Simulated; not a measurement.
# Where Ge_Ga puts its levels in the gap of GaBO3 (R-3c)

Charge states of Ge_Ga in GaBO3 (R-3c), set against the band edges. Model: a cell of 80 host atoms with 1 Ga taken out and 1 Ge put in.

Program: an electronic-structure code. Level of theory: place-levels on PBEsol runs: charge-transition levels and formation energies with image-charge correction and potential alignment at the atomic sites. Results are calculated unless marked as measured.

## 1. The starting structure

The cell holds 80 atoms: 15 Ga, 16 B, 48 O and 1 Ge. Cell: a = 10.832 Å, b = 10.832 Å, c = 10.832 Å, α = 50.1°, β = 50.1°, γ = 50.1°. It derives from GaBO3 (space group R-3c). Nearest the centre at fractional (0.500, 0.500, 0.500): Ge72 at 0.00 Å, O46 at 1.99 Å, O38 at 1.99 Å, O59 at 1.99 Å, O70 at 1.99 Å, O15 at 1.99 Å, O27 at 1.99 Å, B63 at 2.90 Å.

As a file:

```xyz
80
Lattice="4.5849 2.6471 9.4498 -4.5849 2.6471 9.4498 0.0000 -5.2942 9.4498" Properties=species:S:1:pos:R:3 pbc="T T T"
Ga    0.0000    0.0000    7.0874
Ga    0.0000    0.0000    0.0000
B     0.0000    0.0000    3.5437
B     0.0000    0.0000   10.6311
O     0.9120    1.3235    8.2686
O    -1.6022    0.1281    8.2686
O     0.6902   -1.4516    8.2686
O     1.6022   -0.1281    5.9062
O    -0.6902    1.4516    5.9062
O    -0.9120   -1.3235    5.9062
Ga    0.0000   -2.6471   11.8123
Ga    0.0000   -2.6471    4.7249
B     0.0000   -2.6471    8.2686
B     0.0000   -2.6471   15.3560
O     0.9120   -1.3235   12.9935
O    -1.6022   -2.5190   12.9935
O     0.6902   -4.0987   12.9935
O     1.6022   -2.7752   10.6311
O    -0.6902   -1.1955   10.6311
O    -0.9120   -3.9706   10.6311
Ga   -2.2925    1.3235   11.8123
Ga   -2.2925    1.3235    4.7249
B    -2.2925    1.3235    8.2686
B    -2.2925    1.3235   15.3560
O    -1.3804    2.6471   12.9935
O    -3.8947    1.4516   12.9935
O    -1.6022   -0.1281   12.9935
O    -0.6902    1.1955   10.6311
O    -2.9827    2.7752   10.6311
O    -3.2045    0.0000   10.6311
Ga   -2.2925   -1.3235   16.5372
Ga   -2.2925   -1.3235    9.4498
B    -2.2925   -1.3235   12.9935
B    -2.2925   -1.3235   20.0809
O    -1.3804    0.0000   17.7185
O    -3.8947   -1.1955   17.7185
O    -1.6022   -2.7752   17.7185
O    -0.6902   -1.4516   15.3560
O    -2.9827    0.1281   15.3560
O    -3.2045   -2.6471   15.3560
Ga    2.2925    1.3235   11.8123
Ga    2.2925    1.3235    4.7249
B     2.2925    1.3235    8.2686
B     2.2925    1.3235   15.3560
O     3.2045    2.6471   12.9935
O     0.6902    1.4516   12.9935
O     2.9827   -0.1281   12.9935
O     3.8947    1.1955   10.6311
O     1.6022    2.7752   10.6311
O     1.3804    0.0000   10.6311
Ga    2.2925   -1.3235   16.5372
Ga    2.2925   -1.3235    9.4498
B     2.2925   -1.3235   12.9935
B     2.2925   -1.3235   20.0809
O     3.2045    0.0000   17.7185
O     0.6902   -1.1955   17.7185
O     2.9827   -2.7752   17.7185
O     3.8947   -1.4516   15.3560
O     1.6022    0.1281   15.3560
O     1.3804   -2.6471   15.3560
Ga    0.0000    2.6471   16.5372
Ga    0.0000    2.6471    9.4498
B     0.0000    2.6471   12.9935
B     0.0000    2.6471   20.0809
O     0.9120    3.9706   17.7185
O    -1.6022    2.7752   17.7185
O     0.6902    1.1955   17.7185
O     1.6022    2.5190   15.3560
O    -0.6902    4.0987   15.3560
O    -0.9120    1.3235   15.3560
Ga    0.0000    0.0000   21.2622
Ge    0.0000    0.0000   14.1748
B     0.0000    0.0000   17.7185
B     0.0000    0.0000   24.8058
O     0.9120    1.3235   22.4434
O    -1.6022    0.1281   22.4434
O     0.6902   -1.4516   22.4434
O     1.6022   -0.1281   20.0809
O    -0.6902    1.4516   20.0809
O    -0.9120   -1.3235   20.0809
```

Screening for the image-charge correction: ε∞ = (3.90, 3.90, 3.48), ε0 = (10.39, 10.39, 11.08), from a response run on this crystal (DFPT, PBEsol) at that run's own cell.

The cell's shortest repeat is 9.2 Å.

## 2. The runs of each charge state

Levels follow from differences of total energies between charge states, each relaxed by itself.

Random displacements of about 0.05 Å break the site symmetry at the start, so that the relaxation can reach a distorted minimum if there is one. Forces are taken at one point at (¼, ¼, ¼). The cell holds 1 electron fewer than the neutral one, with a uniform background that keeps it neutral on the whole.

The sampling was tested on the host first: at the k-points planned (1x1x1 shifted 0.25 0.25 0.25) its energy lies 0.011 eV an atom from the dense-mesh value, under the bound of 0.02 eV set for this test; that bounds the host's error, not the defect's.

One state's input; the others differ in charge, spin, start and seed, and in occupations where the table says so.

The input, qp1.relax/input.yaml:

```yaml
crystal:
  lattice:
    - [2.29245231, 1.32354796, 4.72492267]
    - [-2.29245231, 1.32354796, 4.72492267]
    - [0.0, -2.64709591, 4.72492267]
  atoms:
    - { symbol: Ga, position: [0.5, 0.5, 0.5] }
    - { symbol: Ga, position: [0.0, 0.0, 0.0] }
    - { symbol: B, position: [0.25, 0.25, 0.25] }
    - { symbol: B, position: [0.75, 0.75, 0.75] }
    - { symbol: O, position: [0.94892307, 0.55107693, 0.25] }
    - { symbol: O, position: [0.25, 0.94892307, 0.55107693] }
    - { symbol: O, position: [0.55107693, 0.25, 0.94892307] }
    - { symbol: O, position: [0.75, 0.05107693, 0.44892307] }
    - { symbol: O, position: [0.44892307, 0.75, 0.05107693] }
    - { symbol: O, position: [0.05107693, 0.44892307, 0.75] }
  supercell: [2, 2, 2]
  defects: [{ substitution: { at: 71, symbol: Ge } }]
total_charge: 1
basis:
  ecutwfc: 420
  xc_grid: 2
hamiltonian:
  xc: pbesol
kpoints:
  mp_grid: { grid: [1, 1, 1], shift: [0.25, 0.25, 0.25] }
scf:
  occupations: { method: fixed }
  max_iter: 80
output:
  forces: true
  charged_corrections: { epsilon: [3.9, 3.9, 3.48], static_epsilon: [10.39, 10.39, 11.08] }
relax:
  f_tol: 0.02
  max_steps: 80
  random_displacement: { amplitude: 0.05, seed: 3806 }
checkpoint:
  write: "../qp1.relax.run"
  compress: false
  write_wavefunctions: true
  write_every: 100000
```

Command:

```sh
$ dft run input.yaml --threads 4 --pin off --max-ram 7536MiB --backend cpu --events-out ev --progress --plain --runs-dir out
```

Defect states can disperse in a cell of this size, so the energy is taken again at a 2×2×2 shifted mesh, on the relaxed structure.

The run of this state that the levels use, under PBEsol:

The input, qp1.point/input.yaml:

```yaml
crystal:
  checkpoint: "../qp1.relax.run"
  host: checkpoint
total_charge: 1
basis:
  ecutwfc: 420
  xc_grid: 2
hamiltonian:
  xc: pbesol
kpoints:
  mp_grid: { grid: [2, 2, 2], shift: [0.5, 0.5, 0.5] }
scf:
  occupations: { method: fermi_dirac, width: 0.01 }
  max_iter: 80
output:
  forces: true
  eigenvalues: true
  charged_corrections:
    epsilon: [3.9, 3.9, 3.48]
    static_epsilon: [10.39, 10.39, 11.08]
    defect_position: [0.5, 0.5, 0.5]
  eigenstates: { localisation: true }
  populations: true
  band_densities: [{ bands: [v1, v1] }, { bands: [c1, c1] }]
  write_density: true
  write_potential: true
  volumetric_format: npy
  elf: true
checkpoint:
  read: "../qp1.relax.run"
  write: "../qp1.point.run"
  compress: false
  write_wavefunctions: false
  write_every: 100000
```

Relaxations under PBEsol at one point at (¼, ¼, ¼); times on 4 threads of Arm Neoverse V2, shared host:

| charge | moment (μB) | occupations | outcome | steps | largest displacement against the far atoms (Å) | time |
| --- | --- | --- | --- | --- | --- | --- |
| 0 | 1 | fixed | converged | 5 | 0.06 | 1.8 min |
| +1 | 0 | fixed | converged | 5 | 0.08 | 55 s |

Single points under PBEsol at a 2×2×2 shifted mesh; times on 4 threads of Arm Neoverse V2, shared host:

| charge | moment (μB) | occupations | outcome | time |
| --- | --- | --- | --- | --- |
| 0 | 1 | fermi-dirac | converged | 2.9 min |
| +1 | 0 | fermi-dirac | converged | 71 s |

Distances (Å) from Ge72 to the nearest atoms after relaxation with PBEsol:

| charge | moment (μB) | 1. | 2. | 3. | 4. | 5. | 6. |
| --- | --- | --- | --- | --- | --- | --- | --- |
| 0 | 1 | O 2.05 | O 2.05 | O 2.05 | O 2.05 | O 2.05 | O 2.05 |
| +1 | 0 | O 1.92 | O 1.92 | O 1.92 | O 1.92 | O 1.92 | O 1.92 |

## 3. Placing the levels, PBEsol

A charged cell interacts with its images and the background, and its potential has another zero than the host's. place-levels removes the first by a point-charge model, screened by the static dielectric constant since the ions have relaxed around the charge, and the second by comparing potentials at atoms far from the defect.

The host is a run of the defect-free crystal in the same cutoffs, grids and k-points, so that basis and sampling errors cancel in part in the differences. Its band edges come from a run of the primitive cell that searches the zone for them. Chemical potentials are energies per atom of Ga (alpha-Ga (Cmce)) and Ge (diamond), run with the same functional and cutoff.

The input, levels.point.yaml:

```yaml
host:
  run: host.point.run
  levels_from: { run: edges.point.run }
states: [q0_M1.point.run, qp1.point.run]
geometry_from:
  q0_M1.point.run: q0_M1.relax.run
  qp1.point.run: qp1.relax.run
  host.point.run: host.relax.run
chemical_potentials:
  Ga:
    energy: -3743.200989
    dataset: "<sha256 of the dataset>"
  Ge:
    energy: -4253.496485
    dataset: <sha256 of the dataset>
epsilon: [3.9, 3.9, 3.48]
static_epsilon: [10.39, 10.39, 11.08]
vertical:
  - { from: qp1.point.run, to: qp1.point_neutral.run }
```

Command:

```sh
$ dft place-levels levels.point.yaml -- --threads 4 --pin off --max-ram 7536MiB
```

Numbers of over 12 decimals in the logs are rounded to 6 here.

What it wrote:

```text
[... repeated set-up lines and file paths are left out, and long positions are rounded to six places ...]
(+1/0) 3.511 eV above the valence edge, 0.654 eV under the conduction edge
formation energy of charge +1: -0.808 eV with the Fermi level at the valence edge
formation energy of charge 0: +2.704 eV with the Fermi level at the valence edge
vertical +1 to 0: no energy, since no alignment is typed
  the change from vertical[0].from (qp1.point.run) to vertical[0].to (qp1.point_neutral.run): by its potential at epsilon [3.9, 3.9, 3.48] it stands at 0.500 0.500 0.500, with an rms radius of about 3.4 Å (1.9 1.9 1.9 Å across the planes of the cell's [...]
  edges by pbesol of host.levels_from (edges.point.run), its mesh sampled to repeats of 32.09 Å (the valence edge +0.043 eV and the conduction edge -0.057 eV from those of the host's own run), gap 4.166 eV; the host is sampled to repeats of 18.34 Å
  the defect's cells are sampled to repeats of 18.34 Å, like sampling
  charge +1: -89826.2619 eV with its correction of +0.238 eV, at epsilon [10.39, 10.39, 11.08], aligned at sites: +0.0175 eV, mean over 35 atomic sites at or beyond 4.58 Å from the defect at [0.5000, 0.5000, 0.5000], with +0.000000 for the charge's moments [...]
  charge 0: +0.000 eV for its dipole among its images, +0.000 omitted
  of states[1] (qp1.point.run): it parts from the run at its places by a charge that spreads by about 1.9 Å along one vector (1.3 Å or more is wide), by its potential at epsilon [3.9, 3.9, 3.48], taken for that of held ions (one typed too small widens it), [...]
  of vertical[0].from (qp1.point.run): it parts from the run at its places by a charge that spreads by about 1.9 Å along one vector (1.3 Å or more is wide), by its potential at epsilon [3.9, 3.9, 3.48], taken for that of held ions (one typed too small widens [...]
  vertical[0].to (qp1.point_neutral.run): levels filled in part (TS 0.005 eV): its energy is of no whole electron's
  of vertical[0].to (qp1.point_neutral.run): its moments are held at its close (magnetization.spin_locking), by a field of 0.341 eV a Bohr magneton, and its energy and levels are of the state that this holds: a run that lets them go can end lower
```

Wall time 0.21 s (4 threads of Arm Neoverse V2, shared host).

Under PBEsol the gap is 4.17 eV, (+1/0) 3.51 eV.

Levels between the charges placed, in eV above the valence top:

|  | gap (eV) | (+1/0) |
| --- | --- | --- |
| PBEsol | 4.17 | 3.51 |

Corrections by state:

| charge | moment (μB) | image terms and alignment (eV) | band filling (eV) | ε used | over the lowest of its charge, as the program ranks them, band filling apart (eV) |
| --- | --- | --- | --- | --- | --- |
| +1 | 0.0 | 0.238 | - | principal values (10.39, 10.39, 11.08) | 0.000 |
| 0 | 1.0 | 0.000 | - | - | 0.000 |

The charged structures listed were also run neutral, and place-levels reads from each pair, by the potential or the spins, how wide the charge is by which they differ; that can be the carrier of either run.

| charge | rms radius (Å) | spread where it is widest against the cell (Å) | wide from (Å) | reading |
| --- | --- | --- | --- | --- |
| +1 | 3.4 | 1.95 | 1.32 | wide |

The neutral runs of these pairs need not share the spin of the lowest neutral state, and very wide values only mean spread over the cell.

From the program's caveats on the states, each cut to its opening words:

- charge +1: it parts from the run at its places by a charge that spreads by about 1.9 Å along one vector (1.3 Å or more is wide), by its potential at epsilon [3.9, 3.9, [...]

Chemical potentials of the elements' reference phases, run alike. Formation energy by charge state (elemental references; gap 4.17 eV):

| charge | at valence top (eV) | at conduction bottom (eV) | correction included (eV) |
| --- | --- | --- | --- |
| +1 | -0.81 | 3.36 | 0.24 |
| 0 | 2.70 | 2.70 | 0.00 |

```
Fermi level (eV)  lowest formation energy (eV)
            0.00                         -0.81
            0.38                         -0.43
            0.76                         -0.05
            1.14                          0.33
            1.51                          0.71
            1.89                          1.08
            2.27                          1.47
            2.65                          1.84
            3.03                          2.22
            3.41                          2.60
            3.79                          2.70
            4.17                          2.70
```

## 4. Effect of the sampling

The relaxations' own energies give the levels at their sampling, for comparison.

The input, levels.relax_mesh.yaml:

```yaml
host:
  run: host.relax.run
  levels_from: { run: edges.relax.run }
states: [q0_M1.relax.run, qp1.relax.run]
chemical_potentials:
  Ga:
    energy: -3743.200989
    dataset: "<sha256 of the dataset>"
  Ge:
    energy: -4253.496485
    dataset: <sha256 of the dataset>
```

Command:

```sh
$ dft place-levels levels.relax_mesh.yaml -- --threads 4 --pin off --max-ram 7536MiB
```

What it wrote:

```text
(+1/0) 3.369 eV above the valence edge, 0.797 eV under the conduction edge
formation energy of charge +1: -0.796 eV with the Fermi level at the valence edge
formation energy of charge 0: +2.572 eV with the Fermi level at the valence edge
  edges by pbesol of host.levels_from (edges.relax.run), its mesh sampled to repeats of 32.09 Å (the valence edge +0.028 eV and the conduction edge -0.061 eV from those of the host's own run), gap 4.166 eV; the host is sampled to repeats of 9.17 Å
[... the lines on each state left out ...]
```

Elapsed: 0.1 s, on 4 threads.

Levels between neighbouring charges, in eV above the valence top:

|  | gap (eV) | (+1/0) |
| --- | --- | --- |
| one point at (¼, ¼, ¼) | 4.17 | 3.37 |
| a 2×2×2 shifted mesh | 4.17 | 3.51 |

Going from one point at (¼, ¼, ¼) to a 2×2×2 shifted mesh moves the levels that carry no band-filling term by up to 0.14 eV and formation energies against the elements by up to 0.13 eV.

## 5. place-levels, LDA

LDA on the same structure is run to see how far the result rests on the functional, though not on the errors that semilocal functionals share; the sampling changes too, to one point at (¼, ¼, ¼), so differences hold both changes.

The input, qp1.lda/input.yaml:

```yaml
crystal:
  checkpoint: "../qp1.relax.run"
  host: checkpoint
total_charge: 1
basis:
  ecutwfc: 420
  xc_grid: 2
hamiltonian:
  xc: lda
kpoints:
  mp_grid: { grid: [1, 1, 1], shift: [0.25, 0.25, 0.25] }
scf:
  occupations: { method: fermi_dirac, width: 0.01 }
  max_iter: 80
output:
  forces: true
  eigenvalues: true
  charged_corrections:
    epsilon: [3.9, 3.9, 3.48]
    static_epsilon: [10.39, 10.39, 11.08]
    defect_position: [0.5, 0.5, 0.5]
checkpoint:
  write: "../qp1.lda.run"
  compress: false
  write_wavefunctions: false
  write_every: 100000
```

Run time: 17 s. Hardware: 4 threads; peak memory 1.5 GiB; 65 s of CPU time.

The input, levels.lda.yaml:

```yaml
host:
  run: host.lda.run
  levels_from: { run: edges.lda.run }
states: [q0_M1.lda.run, qp1.lda.run]
geometry_from:
  q0_M1.lda.run: q0_M1.relax.run
  qp1.lda.run: qp1.relax.run
  host.lda.run: host.relax.run
chemical_potentials:
  Ga:
    energy: -3706.979662
    dataset: "<sha256 of the dataset>"
  Ge:
    energy: -4215.719572
    dataset: <sha256 of the dataset>
```

Command:

```sh
$ dft place-levels levels.lda.yaml -- --threads 4 --pin off --max-ram 7536MiB
```

What it wrote:

```text
(+1/0) 3.290 eV above the valence edge, 0.870 eV under the conduction edge
formation energy of charge +1: -0.768 eV with the Fermi level at the valence edge
formation energy of charge 0: +2.522 eV with the Fermi level at the valence edge
  edges by lda of host.levels_from (edges.lda.run), its mesh sampled to repeats of 32.09 Å (the valence edge +0.029 eV and the conduction edge -0.043 eV from those of the host's own run), gap 4.160 eV; the host is sampled to repeats of 9.17 Å
[... the lines on each state left out ...]
```

Wall time 0.15 s (4 threads).

Under LDA the gap is 4.16 eV, (+1/0) 3.29 eV.

## 6. Side by side

Levels between neighbouring charges, in eV above each run's own valence top:

|  | gap (eV) | (+1/0) | CPU time a state at this stage (restarts are quicker than cold starts) |
| --- | --- | --- | --- |
| PBEsol, 2×2×2 shifted mesh | 4.17 | 3.51 | 8.1 min |
| LDA on PBEsol structures, (¼, ¼, ¼) | 4.16 | 3.29 | 1.8 min |

## 7. Summary of results

| Quantity | Value |
| --- | --- |
| gap of the host | 4.17 eV (PBEsol) |
| level (plus 1/0) | 3.51 eV above the valence top |
| lowest of the charges placed, just above the valence top (0.02 eV) | +1 |
| lowest of the charges placed, just below the conduction bottom (0.02 eV) | 0 |
| lowest formation energy at mid-gap of the charges run, elemental references | 1.28 eV |

Of the charges placed (0 and +1), the lowest changes at 3.51 eV (+1/0) above the valence top, in a gap of 4.17 eV. Charges above +1 and below 0 were not placed, so these runs say nothing of levels that involve them. States placed: +1 at 0 μB; 0 at 1 μB. Other spin states or structures, where not listed, weren't placed. Ge is taken at its element; compounds, which aren't counted here, bound the chemical potentials and would shift these formation energies. Going from one point at (¼, ¼, ¼) to a 2×2×2 shifted mesh moves the levels that carry no band-filling term by up to 0.14 eV and formation energies against the elements by up to 0.13 eV. What this leaves open: PBEsol makes the gap too small and tends to spread out bound carriers; where a gas molecule sets a chemical potential or the host's formation energy, its binding is uncorrected; force components of up to 0.20 eV/Å remain in a run at the final settings.

[Logs are printed without paths, hosts, clocks, repeated set-up lines and the standing remarks that a program may print on its own settings, such as how far it seeks lower states.]

[Hosts, paths, dates, database ids (printed as entryN), source tags and the programs' standing remarks are cut or masked in the printed files.]

[Where a table of states has a column of steps, it counts the stored structures, which are thinned; the runs took as many ionic steps or more.]

[A defect's name tells the site on which it was built; relaxed atoms can leave that site.]

[For some hosts the program warned that the k-mesh of the response run may be too coarse for force constants and the static dielectric constant; such warnings are not shown here.]
